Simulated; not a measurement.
# Formation energy and levels of the vacancy V_Br (site 2) in Li6MgBr8 (Fm-3m)

Wanted: the transition levels of a vacancy in Li6MgBr8 (Fm-3m), from a cell of 60 host atoms with 1 Br taken out.

Main program and level: unnamed code; place-levels on PBEsol runs: charge-transition levels and formation energies with image-charge correction and potential alignment at the atomic sites.

Report form: the programs' logs are mostly left out.

### 1. Set-up

The cell holds 59 atoms: 24 Li, 4 Mg and 31 Br. Cell: a = 10.847 Å, b = 10.847 Å, c = 10.847 Å, α = 90.0°, β = 90.0°, γ = 90.0°. It derives from Li6MgBr8 (space group Fm-3m). Nearest the centre at fractional (0.250, 0.250, 0.750): Li21 at 2.71 Å, Li2 at 2.71 Å, Li13 at 2.71 Å, Li7 at 2.71 Å, Li17 at 2.71 Å, Li9 at 2.71 Å, Br54 at 3.84 Å, Br53 at 3.84 Å.

Known beforehand: the electronic dielectric constant, 3.52, and the static one, 11.03, from a response run on this crystal (DFPT, PBEsol) at that run's own cell.

The cell's shortest repeat is 10.8 Å.

### 2. What was run first

Levels follow from differences of total energies between charge states, each relaxed by itself.

Random displacements of about 0.05 Å break the site symmetry at the start, so that the relaxation can reach a distorted minimum if there is one. Forces are taken at one point at (¼, ¼, ¼). The cell holds 1 electron more than the neutral one, with a uniform background that keeps it neutral on the whole.

The sampling was tested on the host first: at the k-points planned (1x1x1 shifted 0.25 0.25 0.25) its energy lies 0.000 eV an atom from the dense-mesh value, under the bound of 0.02 eV set for this test; that bounds the host's error, not the defect's.

One of the inputs; charge, spin and start change from state to state.

The input, qm1.relax/input.yaml:

```yaml
crystal:
  lattice:
    - [10.84714592, 0.0, 0.0]
    - [0.0, 10.84714592, 0.0]
    - [0.0, 0.0, 10.84714592]
  atoms:
    - { symbol: Li, position: [0.25, 0.0, 0.25] }
    - { symbol: Li, position: [0.25, 0.5, 0.75] }
    - { symbol: Li, position: [0.75, 0.0, 0.75] }
[... 4 atom lines left out ...]
    - { symbol: Li, position: [0.5, 0.75, 0.25] }
[... 1 atom line left out ...]
    - { symbol: Li, position: [0.0, 0.75, 0.25] }
[... 3 atom lines left out ...]
    - { symbol: Li, position: [0.25, 0.5, 0.25] }
[... 3 atom lines left out ...]
    - { symbol: Li, position: [0.25, 0.75, 0.5] }
[... 3 atom lines left out ...]
    - { symbol: Li, position: [0.25, 0.75, 0.0] }
[... 3 atom lines left out ...]
    - { symbol: Mg, position: [0.0, 0.5, 0.5] }
    - { symbol: Mg, position: [0.5, 0.0, 0.5] }
[... 9 atom lines left out ...]
    - { symbol: Br, position: [0.0, 0.24494824, 0.0] }
[... 1 atom line left out ...]
    - { symbol: Br, position: [0.5, 0.24494824, 0.5] }
[... 1 atom line left out ...]
    - { symbol: Br, position: [0.25505176, 0.0, 0.5] }
    - { symbol: Br, position: [0.25505176, 0.5, 0.0] }
[... 2 atom lines left out ...]
    - { symbol: Br, position: [0.24494824, 0.0, 0.0] }
    - { symbol: Br, position: [0.24494824, 0.5, 0.5] }
[... 2 atom lines left out ...]
    - { symbol: Br, position: [0.0, 0.0, 0.75505176] }
[... 2 atom lines left out ...]
    - { symbol: Br, position: [0.5, 0.5, 0.75505176] }
[... 1 atom line left out ...]
    - { symbol: Br, position: [0.0, 0.5, 0.74494824] }
    - { symbol: Br, position: [0.5, 0.0, 0.74494824] }
[... 1 atom line left out ...]
    - { symbol: Br, position: [0.0, 0.25505176, 0.5] }
[... 1 atom line left out ...]
    - { symbol: Br, position: [0.5, 0.25505176, 0.0] }
    - { symbol: Br, position: [0.5, 0.75505176, 0.5] }
  supercell: [1, 1, 1]
  defects: [{ vacancy: 32 }]
total_charge: -1
basis:
  ecutwfc: 420
  xc_grid: 2
hamiltonian:
  xc: pbesol
kpoints:
  mp_grid: { grid: [1, 1, 1], shift: [0.25, 0.25, 0.25] }
scf:
  occupations: { method: fixed }
  max_iter: 80
output:
  forces: true
  charged_corrections: { epsilon: 3.52, static_epsilon: 11.03 }
relax:
  f_tol: 0.02
  max_steps: 80
  random_displacement: { amplitude: 0.05, seed: 6651 }
checkpoint:
  write: "../qm1.relax.run"
  compress: false
  write_wavefunctions: true
  write_every: 100000
```

Launch:

```sh
$ dft run input.yaml --threads 4 --pin off --max-ram 7536MiB --backend cpu --events-out ev --progress --plain --runs-dir out
```

The relaxed structure is kept and the sampling changed to a 2×2×2 shifted mesh.

The run of this state that the levels use, under PBEsol:

The input, qm1.point/input.yaml:

```yaml
crystal:
  checkpoint: "../qm1.relax.run"
  host: checkpoint
total_charge: -1
basis:
  ecutwfc: 420
  xc_grid: 2
hamiltonian:
  xc: pbesol
kpoints:
  mp_grid: { grid: [2, 2, 2], shift: [0.5, 0.5, 0.5] }
scf:
  occupations: { method: fermi_dirac, width: 0.01 }
  max_iter: 80
output:
  forces: true
  eigenvalues: true
  charged_corrections:
    epsilon: 3.52
    static_epsilon: 11.03
    defect_position: [0.25, 0.25, 0.75]
  eigenstates: { localisation: true }
  populations: true
  band_densities: [{ bands: [v1, v1] }, { bands: [c1, c1] }]
  write_density: true
  write_potential: true
  volumetric_format: npy
checkpoint:
  read: "../qm1.relax.run"
  write: "../qm1.point.run"
  compress: false
  write_wavefunctions: false
  write_every: 100000
```

Relaxations under PBEsol at one point at (¼, ¼, ¼); times on 4 threads of Arm Neoverse V2, shared host:

| charge | moment (μB) | occupations | outcome | steps | largest displacement against the far atoms (Å) | time |
| --- | --- | --- | --- | --- | --- | --- |
| −1 | 0 | fixed | converged | 6 | 0.45 | 53 s |
| 0 | 1 | fixed | converged | 4 | 0.05 | 82 s |
| +1 | 0 | fixed | converged | 4 | 0.23 | 40 s |

Single points under PBEsol at a 2×2×2 shifted mesh; times on 4 threads of Arm Neoverse V2, shared host:

| charge | moment (μB) | occupations | outcome | time |
| --- | --- | --- | --- | --- |
| −1 | 0 | fermi-dirac | converged | 75 s |
| 0 | 1 | fermi-dirac | converged | 2.9 min |
| +1 | 0 | fermi-dirac | converged | 76 s |

Distances (Å) from the ideal centre to the nearest atoms after relaxation with PBEsol:

| charge | moment (μB) | 1. | 2. | 3. | 4. | 5. | 6. |
| --- | --- | --- | --- | --- | --- | --- | --- |
| −1 | 0 | Li 2.26 | Li 2.27 | Li 2.28 | Li 2.28 | Li 2.28 | Li 2.28 |
| 0 | 1 | Li 2.66 | Li 2.67 | Li 2.67 | Li 2.67 | Li 2.67 | Li 2.68 |
| +1 | 0 | Li 2.94 | Li 2.94 | Li 2.94 | Li 2.94 | Li 2.94 | Li 2.95 |

### 3. Levels against the band edges, PBEsol

A charged cell interacts with its images and the background, and its potential has another zero than the host's. place-levels removes the first by a point-charge model, screened by the static dielectric constant since the ions have relaxed around the charge, and the second by comparing potentials at atoms far from the defect.

The host is a run of the defect-free crystal in the same cutoffs, grids and k-points, so that basis and sampling errors cancel in part in the differences. Its band edges come from a run of the primitive cell that searches the zone for them. Chemical potentials are energies per atom of Br (solid Br2 (Cmce)), run with the same functional and cutoff.

The input, levels.point.yaml:

```yaml
host:
  run: host.point.run
  levels_from: { run: edges.point.run }
states: [qm1.point.run, q0_M1.point.run, qp1.point.run]
geometry_from:
  qm1.point.run: qm1.relax.run
  q0_M1.point.run: q0_M1.relax.run
  qp1.point.run: qp1.relax.run
  host.point.run: host.relax.run
chemical_potentials:
  Br:
    energy: -2736.47272
    dataset: "<sha256 of the dataset>"
epsilon: 3.52
static_epsilon: 11.03
vertical:
  - { from: qm1.point.run, to: qm1.point_neutral.run }
  - { from: qp1.point.run, to: qp1.point_neutral.run }
```

Launch:

```sh
$ dft place-levels levels.point.yaml -- --threads 4 --pin off --max-ram 7536MiB
```

Run time: 0.29 s. Hardware: 4 threads of Arm Neoverse V2, shared host.

Levels between the charges placed, in eV above the valence top:

|  | gap (eV) | (+1/0) | (0/−1) |
| --- | --- | --- | --- |
| PBEsol | 4.68 | 3.82 | 4.09 |

Corrections by state:

| charge | moment (μB) | image terms and alignment (eV) | band filling (eV) | ε used | over the lowest of its charge, as the program ranks them, band filling apart (eV) |
| --- | --- | --- | --- | --- | --- |
| +1 | 0.0 | -0.055 | - | 11.03 | 0.000 |
| 0 | 1.0 | 0.000 | - | - | 0.000 |
| −1 | 0.0 | 0.354 | - | 11.03 | 0.000 |

The charged structures listed were also run neutral, and place-levels reads from each pair, by the potential or the spins, how wide the charge is by which they differ; that can be the carrier of either run.

| charge | rms radius (Å) | spread where it is widest against the cell (Å) | wide from (Å) | reading |
| --- | --- | --- | --- | --- |
| +1 | 2.1 | 1.20 | 1.88 | narrow |
| −1 | 1.7 | 0.99 | 1.88 | narrow |

The neutral runs of these pairs need not share the spin of the lowest neutral state, and very wide values only mean spread over the cell.

Chemical potentials of the elements' reference phases, run alike. Formation energies (elemental references), with the Fermi level at the valence top and at the conduction bottom (gap 4.68 eV):

| charge | at valence top (eV) | at conduction bottom (eV) | correction included (eV) |
| --- | --- | --- | --- |
| +1 | 0.18 | 4.86 | -0.05 |
| 0 | 4.00 | 4.00 | 0.00 |
| −1 | 8.10 | 3.42 | 0.35 |

(Fermi level (eV), lowest formation energy (eV)): (0.00, 0.18), (0.42, 0.61), (0.85, 1.03), (1.27, 1.46), (1.70, 1.88), (2.12, 2.31), (2.55, 2.74), (2.98, 3.16), (3.40, 3.59), (3.83, 4.00), (4.25, 3.84), (4.68, 3.42)

### 4. The same at the relaxations' own k-points

The relaxations' own energies give the levels at their sampling, for comparison.

The input, levels.relax_mesh.yaml:

```yaml
host:
  run: host.relax.run
  levels_from: { run: edges.relax.run }
states: [qm1.relax.run, q0_M1.relax.run, qp1.relax.run]
chemical_potentials:
  Br:
    energy: -2736.47272
    dataset: "<sha256 of the dataset>"
```

Launch:

```sh
$ dft place-levels levels.relax_mesh.yaml -- --threads 4 --pin off --max-ram 7536MiB
```

It took 0.11 s on 4 threads.

Levels between neighbouring charges, in eV above the valence top:

|  | gap (eV) | (+1/0) | (0/−1) |
| --- | --- | --- | --- |
| one point at (¼, ¼, ¼) | 4.68 | 3.82 | 4.09 |
| a 2×2×2 shifted mesh | 4.68 | 3.82 | 4.09 |

Going from one point at (¼, ¼, ¼) to a 2×2×2 shifted mesh moves the levels that carry no band-filling term by up to 0.00 eV and formation energies against the elements by up to 0.00 eV.

### 5. What a wrong or other choice does

In this try the input is made faulty on purpose, to show what that does.

A choice is tested by changing it alone.

levels.try0.yaml is levels.point.yaml with these lines changed:

```diff
-static_epsilon: 11.03
+static_epsilon: 3.52
```

Launch:

```sh
$ dft place-levels levels.try0.yaml -- --threads 4 --pin off --max-ram 7536MiB
```

Elapsed: 0.29 s, on 4 threads of Arm Neoverse V2, shared host.

The change: the electronic dielectric constant for relaxed ions.

Levels in eV above the valence top; the changed ones are not the defect's:

|  | gap (eV) | (+1/0) | (0/−1) |
| --- | --- | --- | --- |
| changed | 4.68 | 3.57 | 4.34 |
| as set up | 4.68 | 3.82 | 4.09 |

The largest shift is 0.24 eV.

### 6. Summary of results

| Item | Value |
| --- | --- |
| gap of the host | 4.68 eV (PBEsol) |
| level (plus 1/0) | 3.82 eV above the valence top |
| level (0/minus 1) | 4.09 eV above the valence top |
| lowest of the charges placed, just above the valence top (0.02 eV) | +1 |
| lowest of the charges placed, just below the conduction bottom (0.02 eV) | −1 |
| lowest formation energy at mid-gap of the charges run, elemental references | 2.52 eV |

**Reading.** Of the charges placed (−1, 0 and +1), the lowest changes at 3.82 eV (+1/0) and 4.09 eV (0/−1) above the valence top, in a gap of 4.68 eV. Charges above +1 and below −1 were not placed, so these runs say nothing of levels that involve them. States placed: +1 at 0 μB; 0 at 1 μB; −1 at 0 μB. Other spin states or structures, where not listed, weren't placed. Going from one point at (¼, ¼, ¼) to a 2×2×2 shifted mesh moves the levels that carry no band-filling term by up to 0.00 eV and formation energies against the elements by up to 0.00 eV. Keep in mind: PBEsol makes the gap too small and tends to spread out bound carriers.

[Logs are printed without paths, hosts, clocks, repeated set-up lines and the standing remarks that a program may print on its own settings, such as how far it seeks lower states.]

[Hosts, paths, dates, database ids (printed as entryN), source tags and the programs' standing remarks are cut or masked in the printed files.]

[Where a table of states has a column of steps, it counts the stored structures, which are thinned; the runs took as many ionic steps or more.]

[A defect's name tells the site on which it was built; relaxed atoms can leave that site.]

[For some hosts the program warned that the k-mesh of the response run may be too coarse for force constants and the static dielectric constant; such warnings are not shown here.]
